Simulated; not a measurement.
# Angle-resolved view of the (100) face of wurtzite AlN (16-atom slab), part 3 of 4

How far below the vacuum do the levels of the (100) face of wurtzite AlN (16-atom slab) lie, and where along the normal do they sit?

DFT, PBE, plane-wave PAW, default files, scalar-relativistic.

So far. Step 2 (The crystal that the slab is cut from): At this lattice the functional leaves a pressure of 3.7 GPa, which widens the bands against the functional's own equilibrium.

**4. Bands by layer (continued)**

The planar mean, electrostatic potential oscillates, so the rows of the table below give means over windows of 1 Å about each position, cut where the curve ends. Its maxima inside the range that stand out by 2 % of the span (Å: eV): 8.2: 0.838, 11.0: 0.581, 13.8: 0.838. Its minima: 7.0: -8.20, 9.7: -7.35, 12.3: -7.35, 15.0: -8.20.

From the valence-band maximum. The planar mean, electrostatic potential by z; means over each step:

z (Å), planar mean, electrostatic potential (eV) and a bar from the least value:
```
        0       5.59 ##############################
        1       5.59 ##############################
        2       5.59 ##############################
        3       5.59 ##############################
        4       5.56 ##############################
        5       5.11 #############################
        6      -0.68 ################
        7      -7.67 
        8      -1.56 ##############
        9      -4.41 #######
       10      -6.10 ####
       11      -0.83 ###############
       12      -6.16 ###
       13      -4.31 ########
       14      -1.65 ##############
       15      -7.68 
       16      -0.54 ################
       17       5.13 #############################
       18       5.56 ##############################
       19       5.59 ##############################
       20       5.59 ##############################
       21       5.59 ##############################
```

The intensity has structure finer than the step of the table below, so its rows give means over 1 eV, whole bins alone (the curve runs from -17.1 to 1.41 eV). Peaks (eV: height): Al K-beta -13.1: 100.0, -5.0: 88.2, -2.5: 98.1; Al K-beta, E along x -12.9: 108, -5.1: 83.8, -2.3: 109; Al K-beta, E along y -13.0: 117, -4.9: 96.1, -1.3: 96.1; Al K-beta, E along z -13.5: 83.5, -5.1: 87.3, -2.6: 113, -0.1: 78.9; Al L2,3 -14.2: 39.1, -4.9: 99.7.

Shapes are the site's partial DOS without matrix elements, which overweights lines from ligand s bands. Intensity against emission energy less the core level's binding energy, zero at the valence-band maximum; means over each step; 7 of 9 lines; values in % of the unpolarised maximum:

```
emission energy less the core level's binding energy (eV)  Al K-beta  Al K-beta, E along x  Al K-beta, E along y  Al K-beta, E along z  Al L2,3     N K  N K, E along x
                                                      -16       10.1                  10.7                  10.6                  8.89     4.50  0.0901          0.0877
                                                      -15       38.3                  40.8                  40.0                  34.1     29.3   0.230           0.212
                                                      -14       83.2                  94.0                  82.8                  72.8     38.1   0.419           0.400
                                                      -13       97.6                   106                   113                  74.8     29.3   0.515           0.362
                                                      -12       57.5                  72.6                  64.3                  35.7     14.6   0.493           0.323
                                                      -11       12.9                  16.0                  14.0                  8.60     1.86   0.220           0.213
                                                      -10       5.70                  6.58                  6.17                  4.35    0.883   0.257           0.267
                                                       -9       4.14                  4.53                  4.40                  3.49    0.695   0.365           0.388
                                                       -8       4.37                  4.53                  4.59                  3.98    0.810   0.603           0.652
                                                       -7       7.59                  7.51                  8.09                  7.17     1.68    1.38            1.54
                                                       -6       36.8                  35.9                  38.7                  35.7     29.0    13.3            16.1
                                                       -5       84.2                  79.4                  89.6                  83.5     92.5    42.6            42.8
                                                       -4       70.3                  65.1                  74.4                  71.5     50.9    35.0            37.9
                                                       -3       86.7                  90.0                  71.3                  98.8     36.4    47.3            52.9
                                                       -2       96.0                   105                  83.4                  99.8     26.3    69.2            75.2
                                                       -1       74.0                  68.3                  75.1                  78.5     13.2    80.3            79.7
                                                        0       33.7                  22.6                  22.7                  55.8     3.08    37.5            22.1
```

Sums over each group's atoms; left-over states aren't shared out by site. Site centres, by row:

```
       group  element  shell  occupied states  centre of occupied part (eV)  centre up to the window's top (eV)
     layer 1       Al     3s           0.5867                        -7.134                              -1.808
     layer 1       Al     3p            1.239                        -6.683                              0.1146
     layer 1        N     2s            1.437                         -11.4                              -9.071
     layer 1        N     2p            4.608                        -1.549                              -1.031
     layer 2       Al     3s           0.5551                        -7.158                              -5.074
     layer 2       Al     3p            1.347                        -6.787                              -2.321
     layer 2        N     2s            1.411                        -13.03                              -9.597
     layer 2        N     2p            4.634                        -3.263                              -2.672
     layer 3        N     2s            1.414                        -12.14                              -9.169
     layer 3        N     2p             4.62                        -2.394                              -2.018
     layer 3       Al     3s           0.5626                        -7.407                              -4.963
     layer 3       Al     3p            1.356                         -7.43                              -1.973
      middle       Al     3s            1.121                        -7.294                              -5.187
      middle       Al     3p            2.692                         -7.28                              -1.972
      middle        N     2s              2.8                        -12.57                              -9.396
      middle        N     2p            9.261                        -2.764                              -2.312
other layers       Al     3s            1.704                        -7.232                              -3.599
other layers       Al     3p            3.943                        -6.976                              -1.215
other layers        N     2s            4.263                        -12.19                              -9.283
other layers        N     2p            13.86                        -2.404                              -1.906
```

Broadened DOS, unweighted empty DOS against E, zero at the valence-band maximum; read off at these points:

```
E (eV)  broadened DOS, unweighted empty DOS (states/eV/cell)
 -0.94                                                     0
 -0.74                                                     0
 -0.54                                                     0
 -0.34                                                     0
 -0.14                                                     0
 -0.04                                                     0
  0.06                                                     0
  0.26                                                     0
  0.46                                                     0
  0.66                                                     0
  0.86                                                     0
  1.06                                                     0
  1.26                                                     0
  1.46                                                     0
  1.66                                                1.3e-5
  1.86                                                3.4e-4
  2.06                                               0.00422
  2.26                                                0.0270
  2.46                                                 0.105
  2.66                                                 0.313
  2.96                                                  1.16
  3.16                                                  1.99
  3.36                                                  2.71
  3.56                                                  3.40
  3.76                                                  3.97
  3.96                                                  3.47
  4.16                                                  1.88
  4.36                                                 0.599
  4.56                                                 0.295
  4.76                                                 0.869
  4.96                                                  2.35
  5.16                                                  4.39
  5.36                                                  6.04
  5.56                                                  6.63
  5.76                                                  6.26
  5.96                                                  6.07
  6.16                                                  7.09
  6.36                                                  8.43
  6.56                                                  8.35
```

The spectra weight each projected shell by its atomic cross section (Dirac–Hartree–Slater) and angular factor, for linear light with the analyser at 54.7° from the polarisation. Broadening, on top of any smearing of the DOS itself: a Gaussian of 0.35 eV and a Lorentzian of 0.1 eV plus 0.03 times the binding energy (full widths), Fermi edge at 20 K. Each atom is damped by exp[−depth/(λ cos θ)], θ = 45° from the normal, λ from the universal curve. Curves are cut 10 eV under the photon energy, above any shell that the free atom's threshold puts out of reach, or at the lower edge of the window: 11.2 eV at 21.2 eV, 17.1 eV at 100 eV, 17.1 eV at 150 eV, 17.1 eV at 1486.7 eV and 17.1 eV at 5950 eV. Dipole terms alone, which is rough above 3 keV; no background, satellites or final-state effects.

How the area divides among the shells (%):

```
shell  21.2 eV  100 eV  150 eV  1486.7 eV  5950 eV
Al 3s      0.4     2.5     3.5       16.5     26.7
Al 3p      0.4     4.4     5.3        4.4      2.0
 N 2s      0.0    27.6    36.8       68.4     68.6
 N 2p     99.2    65.5    54.5       10.7      2.7
```

Cross sections used, in Mb an electron:

```
shell  21.2 eV  100 eV  150 eV  1486.7 eV  5950 eV
Al 3s     0.15   0.053   0.028     3.5e-4   1.0e-5
Al 3p    0.070   0.040   0.018     4.0e-5   3.1e-7
 N 2s        -    0.23    0.12     5.8e-4   1.0e-5
 N 2p      3.1    0.17   0.053     2.8e-5   1.2e-7
```

Regions along c: top from 13.7 to 19.5 Å, middle from 9.2 to 12.8 Å.

States with weight above 0.08 nearest the zero at X of the zone, within the window kept, -6.1 to 6.7 eV (levels that the program groups as degenerate share a row):

```
E (eV)  weight, total  weight, top  weight, middle
 -2.19           1.00         0.34            0.28
 -2.12           1.00         0.18            0.38
 -2.10           1.00         0.47            0.05
 -1.88           1.00         0.15            0.38
 -1.83           1.00         0.16            0.65
 -1.56           1.00         0.06            0.69
 -1.49           1.00         0.21            0.29
 -1.02           1.00         0.20            0.38
 -0.21           1.00         0.45            0.07
 -0.18           1.00         0.46            0.05
```

States with weight above 0.08 nearest the zero at Γ of the zone, within the window kept, -6.1 to 6.7 eV (levels that the program groups as degenerate share a row):

```
E (eV)  weight, total  weight, top  weight, middle
 -1.27           1.00         0.06            0.73
 -0.90           1.00         0.37            0.20
 -0.79           1.00         0.08            0.59
 -0.74           1.00         0.31            0.22
 -0.58           1.00         0.22            0.36
 -0.42           1.00         0.11            0.57
 -0.30           1.00         0.43            0.10
 -0.22           1.00         0.28            0.28
 -0.18           1.00         0.42            0.08
 -0.07           1.00         0.36            0.16
```

States with weight above 0.08 nearest the zero at Y of the zone, within the window kept, -6.1 to 6.7 eV (levels that the program groups as degenerate share a row):

```
E (eV)  weight, total  weight, top  weight, middle
 -3.27           2.00         0.55            0.54
 -2.15           2.00         0.90            0.14
 -1.93           2.00         0.46            0.87
 -1.63           2.00         0.18            1.23
 -1.44           2.00         0.10            1.56
 -1.41           2.00         0.69            0.43
 -0.99           2.00         0.23            1.00
 -0.45           2.00         0.78            0.26
 -0.20           2.00         0.71            0.32
  3.32           2.00         0.94            0.04
```

States with weight above 0.08 nearest the zero at S of the zone, within the window kept, -6.1 to 6.7 eV (levels that the program groups as degenerate share a row):

```
E (eV)  weight, total  weight, top  weight, middle
 -5.13           2.00         0.80            0.28
 -2.94           2.00         0.63            0.44
 -2.62           2.00         0.15            1.27
 -1.91           2.00         0.43            0.63
 -1.58           2.00         0.20            1.42
 -1.58           2.00         0.83            0.16
 -1.18           2.00         0.13            1.00
 -1.13           2.00         0.78            0.39
 -0.01           2.00         0.89            0.15
  3.95           2.00         0.78            0.19
```

The largest force component on a free atom is 0.023 eV/Å, so the atoms are at rest for these settings too.

Run time: 46 s on 4 threads of Intel Xeon at 2.50GHz (Skylake/Cascade Lake), shared host (SCF, states at listed k-points and DOS, PBE, AlN, 16 atoms, k-mesh 8×6×1, cutoff 420 eV).

[end of part 3 of 4]

[Logs are printed without paths, hosts, clocks, repeated set-up lines and the standing remarks that a program may print on its own settings, such as how far it seeks lower states.]

[Hosts, paths, dates, database ids (printed as entryN), source tags and the programs' standing remarks are cut or masked in the printed files.]

[Maps of the electrostatic potential energy from the program leave out the sawtooth potential of an applied field or a dipole correction, so their vacuum need not be flat; work functions include it.]
